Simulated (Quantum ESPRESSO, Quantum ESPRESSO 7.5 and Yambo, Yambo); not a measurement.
**A GW chain in Yambo: WS2 (2H monolayer)**

How does a plane-wave GW calculation on WS2 (2H monolayer) run from the first input to the gap?

Calculated with Quantum ESPRESSO 7.5 and Yambo 5.3.0; PBE and many-body steps on it, plane waves.

**The experiments to reproduce.**

- Gap 2.238 ± 0.003 eV: free-particle direct gap at K; magneto-absorption of Rydberg excitons; 4 K; monolayer (exfoliated monolayer encapsulated in hBN) (“Revealing exciton masses and dielectric properties of monolayer semiconductors with high magnetic fields”, 2019, pmc:6744484).

- Gap 2.27 eV: quasiparticle gap, capped by bilayer graphene, n=1 energy plus inferred exciton binding energy; reflectance contrast spectroscopy with empirical scaling; 70 K; monolayer (exfoliated monolayer covered with bilayer graphene) on fused silica (“Coulomb engineering of the bandgap and excitons in two-dimensional materials”, 2017, pmc:5418602).

- Gap 2.14 eV: transport (quasiparticle) gap of monolayer from electron and hole threshold voltage difference; ionic liquid gated FET transport; 240 K; monolayer (exfoliated monolayer on SiO2/Si covered by DEME-TFSI ionic liquid) (“Mono- and Bilayer WS2 Light-Emitting Transistors”, 2014, arxiv:1403.7551).

- Gap 2 eV: optical gap from PL, approximate; photoluminescence; monolayer (sulfurized MBE-grown WO3 monolayer on sapphire) on Al2O3 (“Surface enhanced Raman scattering of monolayer MX2 with metallic nano particles”, 2016, pmc:4960528).

- Gap 1.97 eV: optical gap, A exciton photoluminescence peak; photoluminescence; monolayer (pristine CVD monolayer on SiO2/Si) (“Monolayer Vanadium‐Doped Tungsten Disulfide: A Room‐Temperature Dilute Magnetic Semiconductor”, 2020, pmc:7740087).

This is a selection; 30 further reports are not listed.

## Step 1: The starting structure

The cell holds 3 atoms: 1 W and 2 S. Cell: a = 3.601 Å, b = 3.601 Å, c = 16.000 Å, α = 90.0°, β = 90.0°, γ = 120.0°. It derives from  ([{'formula': 'WS2', 'spacegroup': 194, 'source': 'prototype of the bulk crystal'}]). Vacuum lies along c.

The start is a generated structure, not a measured one. Spin-orbit coupling is left out unless a step names it.

## Step 2: Relaxation

This step: Quantum ESPRESSO 7.5; DFT, PBE, plane waves, norm-conserving pseudopotentials.

A relaxation at this level of theory: leftover forces would pass straight into the levels.

Contents of pw.in:

```
&control
  calculation = 'vc-relax'
  prefix = 'x'
  outdir = 'o'
  pseudo_dir = 'pseudo'
  forc_conv_thr = 4e-4
  nstep = 60
/
&system
  ibrav = 0
  nat = 3
  ntyp = 2
  ecutwfc = 85.1
  nbnd = 18
  force_symmorphic = .true.
  occupations = 'smearing'
  smearing = 'fd'
  degauss = 0.002
/
&electrons
  conv_thr = 1e-9
  electron_maxstep = 80
  mixing_beta = 0.5
/
&ions
/
&cell
  press_conv_thr = 0.3
  cell_dofree = '2Dxy'
/
ATOMIC_SPECIES
  W 183.84 W.upf
  S 32.06 S.upf
CELL_PARAMETERS angstrom
  3.6013567800 -0.0000000000 0.0000000000
  -1.8006783900 3.1188664596 0.0000000000
  0.0000000000 0.0000000000 16.0000000000
ATOMIC_POSITIONS crystal
  W 0.3333333333 0.6666666667 0.5000000000
  S 0.6666666667 0.3333333333 0.6098839175
  S 0.6666666667 0.3333333333 0.3901160825
K_POINTS automatic
  9 9 1 0 0 0
```

Started as:

```sh
OMP_NUM_THREADS=1 mpirun -n 16 pw.x -nk 8 -in pw.in > pw.out
```

What it wrote:

```text
Program PWSCF v.7.5 starts

     This program is part of the open-source Quantum ESPRESSO suite
     for quantum simulation of materials; please cite
         "P. Giannozzi et al., J. Phys.:Condens. Matter 21 395502 (2009);
         "P. Giannozzi et al., J. Phys.:Condens. Matter 29 465901 (2017);
         "P. Giannozzi et al., J. Chem. Phys. 152 154105 (2020);
     in publications or presentations arising from this work. More details at
     Message from routine setup:
     using ibrav=0 with symmetry is DISCOURAGED, use correct ibrav instead

     bravais-lattice index     =            0
     lattice parameter (alat)  =       6.8056  a.u.
     unit-cell volume          =    1212.7730 (a.u.)^3
     number of atoms/cell      =            3
     number of atomic types    =            2
     number of electrons       =        26.00
     number of Kohn-Sham states=           18
     kinetic-energy cutoff     =      85.1000  Ry
     charge density cutoff     =     340.4000  Ry
     scf convergence threshold =      1.0E-09
     mixing beta               =       0.5000
     number of iterations used =            8  plain     mixing
     energy convergence thresh.=      1.0E-04
     force convergence thresh. =      4.0E-04
     press convergence thresh. =      3.0E-01
     Exchange-correlation= PBE
                           (   1   4   3   4   0   0   0)
     nstep                     =           60

     celldm(1)=   6.805578  celldm(2)=   0.000000  celldm(3)=   0.000000
     celldm(4)=   0.000000  celldm(5)=   0.000000  celldm(6)=   0.000000

     crystal axes: (cart. coord. in units of alat)
               a(1) = (   1.000000  -0.000000   0.000000 )
               a(2) = (  -0.500000   0.866025   0.000000 )
               a(3) = (   0.000000   0.000000   4.442770 )

     reciprocal axes: (cart. coord. in units 2 pi/alat)
               b(1) = (  1.000000  0.577350 -0.000000 )
               b(2) = (  0.000000  1.154701 -0.000000 )
               b(3) = ( -0.000000 -0.000000  0.225085 )
     Pseudo is Norm-conserving + core correction, Zval = 14.0
     Generated using ONCVPSP code by D. R. Hamann
     Using radial grid of 1396 points,  8 beta functions with:
     Pseudo is Norm-conserving + core correction, Zval =  6.0
     Generated using ONCVPSP code by D. R. Hamann
     Using radial grid of 1146 points,  6 beta functions with:
     W                14.00   183.84000     W ( 1.00)
     S                 6.00    32.06000     S ( 1.00)

     12 Sym. Ops. (no inversion) found

   Cartesian axes

     site n.     atom                  positions (alat units)
         1        W      tau(   1) = (  -0.0000000   0.5773503   2.2213850  )
         2        S      tau(   2) = (   0.5000000   0.2886751   2.7095740  )
[...]
Using radial grid of 1146 points,  6 beta functions with:
     W                14.00   183.84000     W ( 1.00)
     S                 6.00    32.06000     S ( 1.00)

     12 Sym. Ops. (no inversion) found

   Cartesian axes

     site n.     atom                  positions (alat units)
         1        W      tau(   1) = (  -0.0000000   0.5109117   2.2213850  )
         2        S      tau(   2) = (   0.4424625   0.2554559   2.6577232  )
         3        S      tau(   3) = (   0.4424625   0.2554559   1.7850469  )

     number of k points=    12  Fermi-Dirac smearing, width (Ry)=  0.0020
                       cart. coord. in units 2pi/alat
[...]
k(   11) = (   0.2511198   0.5799364   0.0000000), wk =   0.2962963
        k(   12) = (   0.3766797   0.6524284   0.0000000), wk =   0.0493827

     Dense  grid:   100767 G-vectors     FFT dimensions: (  36,  36, 180)

     Initial potential from superposition of free atoms

     starting charge      25.9994, renormalised to      26.0000
     Starting wfcs are   18 randomized atomic wfcs

     per-process dynamical memory:    43.1 Mb

     Self-consistent Calculation

[...]
total energy              =    -196.03513113 Ry
[...]
iteration # 14     ecut=    85.10 Ry     beta= 0.50

     total energy              =    -196.03513113 Ry
     estimated scf accuracy    <          5.7E-11 Ry

     iteration # 15     ecut=    85.10 Ry     beta= 0.50

     End of self-consistent calculation

[...]
3.8739   6.0224

          k = 0.0000 0.2900 0.0000 ( 12571 PWs)   bands (ev):

   -73.4038 -37.6252 -37.6159 -37.5208 -13.3400 -12.1889  -4.8860  -3.6537
    -2.9571  -1.8738  -1.5016  -0.9093  -0.0318   2.9261   3.2209   3.6420
     4.5618   6.7282

          k = 0.0000 0.4350 0.0000 ( 12591 PWs)   bands (ev):

     [... further k-points ...]

     the Fermi energy is     1.6922 ev

!    total energy              =    -196.03513113 Ry
     estimated scf accuracy    <          2.2E-12 Ry
     smearing contrib. (-TS)   =      -0.00000000 Ry
     internal energy E=F+TS    =    -196.03513113 Ry

     The total energy is F=E-TS. E is the sum of the following terms:
     one-electron contribution =    -783.52501390 Ry
     hartree contribution      =     392.45839125 Ry
     xc contribution           =     -45.87679660 Ry
     ewald contribution        =     240.90828812 Ry

     convergence has been achieved in  15 iterations

     Forces acting on atoms (cartesian axes, Ry/au):

[...]
atom    2 type  2   force =     0.00000000   -0.00000000    0.00007373
     atom    3 type  2   force =     0.00000000    0.00000000   -0.00007373

     Total force =     0.000104     Total SCF correction =     0.000005

     Computing stress (Cartesian axis) and pressure

          total   stress  (Ry/bohr**3)                   (kbar)     P=        0.06
[...]
-0.00000000   0.00000054  -0.00000000           -0.00        0.08       -0.00
  -0.00000000  -0.00000000   0.00000019           -0.00       -0.00        0.03

     XML data file, charge density, pseudopotentials, collected wavefunctions

=------------------------------------------------------------------------------=
   JOB DONE.
=------------------------------------------------------------------------------=
```

Elapsed: 16 min, on 16 MPI ranks of Arm Neoverse V1, shared host; peak memory 1.5 GiB; 2.3 h of CPU time.

The steps of the relaxation:

```tsv
step	energy less that of the first step (eV)	largest force (eV/Å)	volume (Å³)
1	0.0000	3.5511	179.71
2	-0.8831	2.8913	173.32
3	-1.6989	1.8206	165.70
4	-2.3098	0.3007	154.60
5	-2.3848	1.0214	149.39
6	-2.4465	0.8996	146.09
7	-2.5064	0.4122	142.50
8	-2.5185	0.0276	140.65
9	-2.5185	0.0014	140.73
10	-2.5179	0.0019	140.73
```

```tsv
cell as run	before	after	change
a (Å)	3.601	3.187	-11.5 %
b (Å)	3.601	3.187	-11.5 %
```

The atoms that moved most (Å, along periodic axes as changes of fractional coordinates times the final cell, across vacuum about the mean position):

```tsv
atom	dx	dy	dz	length
S3	0.000	0.000	0.187	0.187
S2	0.000	0.000	-0.187	0.187
```

Final coordinates:

```
CELL_PARAMETERS angstrom
3.18693 0.00000 0.00000
-1.59347 2.75996 0.00000
0.00000 0.00000 16.00000
ATOMIC_POSITIONS crystal
W 0.33333 0.66667 0.50000
S 0.66667 0.33333 0.59821
S 0.66667 0.33333 0.40179
```

## Step 3: Ground state

The ground-state density comes first.

Contents of pw.in:

```
&control
  calculation = 'scf'
  prefix = 'x'
  outdir = 'o'
  pseudo_dir = 'pseudo'
  tprnfor = .true.
  tstress = .true.
/
&system
  ibrav = 0
  nat = 3
  ntyp = 2
  ecutwfc = 62.0
  nbnd = 18
  force_symmorphic = .true.
/
&electrons
  conv_thr = 1e-10
  electron_maxstep = 80
  mixing_beta = 0.5
/
ATOMIC_SPECIES
  W 183.84 W.upf
  S 32.06 S.upf
CELL_PARAMETERS angstrom
  3.1869307851 0.0000000002 0.0000000000
  -1.5934653927 2.7599630198 0.0000000000
  0.0000000000 0.0000000000 16.0000000000
ATOMIC_POSITIONS crystal
  W 0.3333333333 0.6666666667 0.5000000000
  S 0.6666666667 0.3333333333 0.5982130861
  S 0.6666666667 0.3333333333 0.4017869139
K_POINTS automatic
  12 12 1 0 0 0
```

What it wrote:

```text
[banner, memory and clock lines left out]
Program PWSCF v.7.5 starts

     Message from routine setup:
     using ibrav=0 with symmetry is DISCOURAGED, use correct ibrav instead

     bravais-lattice index     =            0
     lattice parameter (alat)  =       6.0224  a.u.
     unit-cell volume          =     949.7132 (a.u.)^3
     number of atoms/cell      =            3
     number of atomic types    =            2
     number of electrons       =        26.00
     number of Kohn-Sham states=           18
     kinetic-energy cutoff     =      62.0000  Ry
     charge density cutoff     =     248.0000  Ry
     scf convergence threshold =      1.0E-10
     mixing beta               =       0.5000
     number of iterations used =            8  plain     mixing
     Exchange-correlation= PBE
                           (   1   4   3   4   0   0   0)

     celldm(1)=   6.022426  celldm(2)=   0.000000  celldm(3)=   0.000000
     celldm(4)=   0.000000  celldm(5)=   0.000000  celldm(6)=   0.000000

     crystal axes: (cart. coord. in units of alat)
               a(1) = (   1.000000   0.000000   0.000000 )
               a(2) = (  -0.500000   0.866025   0.000000 )
               a(3) = (   0.000000   0.000000   5.020504 )

     reciprocal axes: (cart. coord. in units 2 pi/alat)
               b(1) = (  1.000000  0.577350 -0.000000 )
               b(2) = ( -0.000000  1.154701  0.000000 )
               b(3) = (  0.000000 -0.000000  0.199183 )
     Pseudo is Norm-conserving + core correction, Zval = 14.0
     Generated using ONCVPSP code by D. R. Hamann
     Using radial grid of 1396 points,  8 beta functions with:
     Pseudo is Norm-conserving + core correction, Zval =  6.0
     Generated using ONCVPSP code by D. R. Hamann
     Using radial grid of 1146 points,  6 beta functions with:
     W                14.00   183.84000     W ( 1.00)
     S                 6.00    32.06000     S ( 1.00)

     12 Sym. Ops. (no inversion) found

   Cartesian axes

     site n.     atom                  positions (alat units)
         1        W      tau(   1) = (  -0.0000000   0.5773503   2.5102522  )
         2        S      tau(   2) = (   0.5000000   0.2886751   3.0033314  )
         3        S      tau(   3) = (   0.5000000   0.2886751   2.0171730  )

     number of k points=    19
                       cart. coord. in units 2pi/alat
        k(    1) = (   0.0000000   0.0000000   0.0000000), wk =   0.0138889
        k(    2) = (  -0.0000000   0.0962250   0.0000000), wk =   0.0833333
        k(    3) = (  -0.0000000   0.1924501   0.0000000), wk =   0.0833333
        k(    4) = (  -0.0000000   0.2886751   0.0000000), wk =   0.0833333
        k(    5) = (  -0.0000000   0.3849002   0.0000000), wk =   0.0833333
        k(    6) = (  -0.0000000   0.4811252   0.0000000), wk =   0.0833333
        k(    7) = (   0.0000000  -0.5773503   0.0000000), wk =   0.0416667
        k(    8) = (   0.0833333   0.1443376   0.0000000), wk =   0.0833333
        k(    9) = (   0.0833333   0.2405626   0.0000000), wk =   0.1666667
        k(   10) = (   0.0833333   0.3367877   0.0000000), wk =   0.1666667
     [... 7 further rows ...]
        k(   18) = (   0.2500000   0.5292377   0.0000000), wk =   0.1666667
        k(   19) = (   0.3333333   0.5773503   0.0000000), wk =   0.0277778

     Dense  grid:    62407 G-vectors     FFT dimensions: (  32,  32, 160)

     Initial potential from superposition of free atoms

     starting charge      25.9994, renormalised to      26.0000
     Starting wfcs are   18 randomized atomic wfcs

     per-process dynamical memory:    26.4 Mb

     Self-consistent Calculation

     iteration #  1     ecut=    62.00 Ry     beta= 0.50

     Threshold (ethr) on eigenvalues was too large:
     Diagonalizing with lowered threshold

     total energy              =    -196.01586677 Ry
     estimated scf accuracy    <       0.09584930 Ry

     iteration #  2     ecut=    62.00 Ry     beta= 0.50

     total energy              =    -196.02488737 Ry
     estimated scf accuracy    <       0.02860100 Ry

     iteration #  3     ecut=    62.00 Ry     beta= 0.50

     total energy              =    -196.03041884 Ry
     estimated scf accuracy    <       0.03228572 Ry

     iteration #  4     ecut=    62.00 Ry     beta= 0.50

     total energy              =    -196.03453387 Ry
     estimated scf accuracy    <       0.00073110 Ry

     iteration #  5     ecut=    62.00 Ry     beta= 0.50

     total energy              =    -196.03468740 Ry
     estimated scf accuracy    <       0.00036758 Ry

     iteration #  6     ecut=    62.00 Ry     beta= 0.50

     total energy              =    -196.03472217 Ry
     estimated scf accuracy    <       0.00001511 Ry

     iteration #  7     ecut=    62.00 Ry     beta= 0.50

     total energy              =    -196.03472791 Ry
     estimated scf accuracy    <       0.00000190 Ry

     iteration #  8     ecut=    62.00 Ry     beta= 0.50

     total energy              =    -196.03472776 Ry
     estimated scf accuracy    <       0.00000069 Ry

     iteration #  9     ecut=    62.00 Ry     beta= 0.50

     total energy              =    -196.03472795 Ry
     estimated scf accuracy    <       0.00000007 Ry

     iteration # 10     ecut=    62.00 Ry     beta= 0.50

     total energy              =    -196.03472796 Ry
     estimated scf accuracy    <          8.1E-09 Ry

     iteration # 11     ecut=    62.00 Ry     beta= 0.50

     total energy              =    -196.03472796 Ry
     estimated scf accuracy    <          6.9E-10 Ry

     iteration # 12     ecut=    62.00 Ry     beta= 0.50

     total energy              =    -196.03472796 Ry
     estimated scf accuracy    <          1.4E-10 Ry

     iteration # 13     ecut=    62.00 Ry     beta= 0.50

     End of self-consistent calculation

          k = 0.0000 0.0000 0.0000 (  7833 PWs)   bands (ev):

   -73.4103 -37.6400 -37.4886 -37.4886 -14.0833 -12.4619  -5.6711  -2.1900
    -2.1900  -1.4560  -0.9677  -0.9677   0.6068   3.5180   3.5180   3.6644
     3.6644   5.5754

          k =-0.0000 0.0962 0.0000 (  7843 PWs)   bands (ev):

   -73.4092 -37.6360 -37.5110 -37.4939 -13.9700 -12.4200  -5.5349  -2.4869
    -2.0792  -1.8552  -1.1459  -0.7682   0.5483   3.3897   3.4196   3.5640
     3.7293   5.8697

          k =-0.0000 0.1925 0.0000 (  7875 PWs)   bands (ev):

   -73.4063 -37.6251 -37.5716 -37.5080 -13.6473 -12.3011  -5.1676  -3.1748
    -2.4987  -1.7739  -1.5618  -0.7578   0.2854   3.0003   3.3467   3.4352
     4.2152   6.3520

          k =-0.0000 0.2887 0.0000 (  7885 PWs)   bands (ev):

     [... further k-points ...]

     highest occupied, lowest unoccupied level (ev):     0.6478    2.4591

!    total energy              =    -196.03472796 Ry
     estimated scf accuracy    <          4.9E-11 Ry

     The total energy is the sum of the following terms:
     one-electron contribution =    -783.52461188 Ry
     hartree contribution      =     392.45836971 Ry
     xc contribution           =     -45.87677397 Ry
     ewald contribution        =     240.90828818 Ry

     convergence has been achieved in  13 iterations

     Forces acting on atoms (cartesian axes, Ry/au):

     atom    1 type  1   force =     0.00000000    0.00000000    0.00000000
     atom    2 type  2   force =     0.00000000    0.00000000    0.00021592
     atom    3 type  2   force =     0.00000000    0.00000000   -0.00021592

     Total force =     0.000305     Total SCF correction =     0.000021

     Computing stress (Cartesian axis) and pressure

          total   stress  (Ry/bohr**3)                   (kbar)     P=       -0.10
  -0.00000053   0.00000000   0.00000000           -0.08        0.00        0.00
   0.00000000  -0.00000053   0.00000000            0.00       -0.08        0.00
   0.00000000   0.00000000  -0.00000097            0.00        0.00       -0.14

     XML data file, charge density, pseudopotentials, collected wavefunctions
```

Wall time 8.6 s (16 MPI ranks); peak memory 1 GiB; 1.8 min of CPU time.

This step gave:

| Item | Value |
| --- | --- |
| total energy | -2667.1884 eV |
| gap | 1.811 eV |
| k of the valence top | 0.3333, 0.3333, 0 |
| k of the conduction bottom | 0.3333, 0.3333, 0 |
| least direct gap | 1.811 eV |
| pressure | -0.01 GPa |

The gap is direct, at (0.333, 0.333, 0.000).

(Part 1 of 3 ends here.)

[Paths, hosts, dates, memory and timing lines, banners, echoed tables and standing remarks are left out of the program output.]

[Logs are printed without paths, hosts, clocks, repeated set-up lines and the standing remarks that a program may print on its own settings, such as how far it seeks lower states.]

[Runs of the session that timed out or met a known fault of the program may be left out.]

[Hosts, paths, dates, database ids (printed as entryN), source tags and the programs' standing remarks are cut or masked in the printed files.]
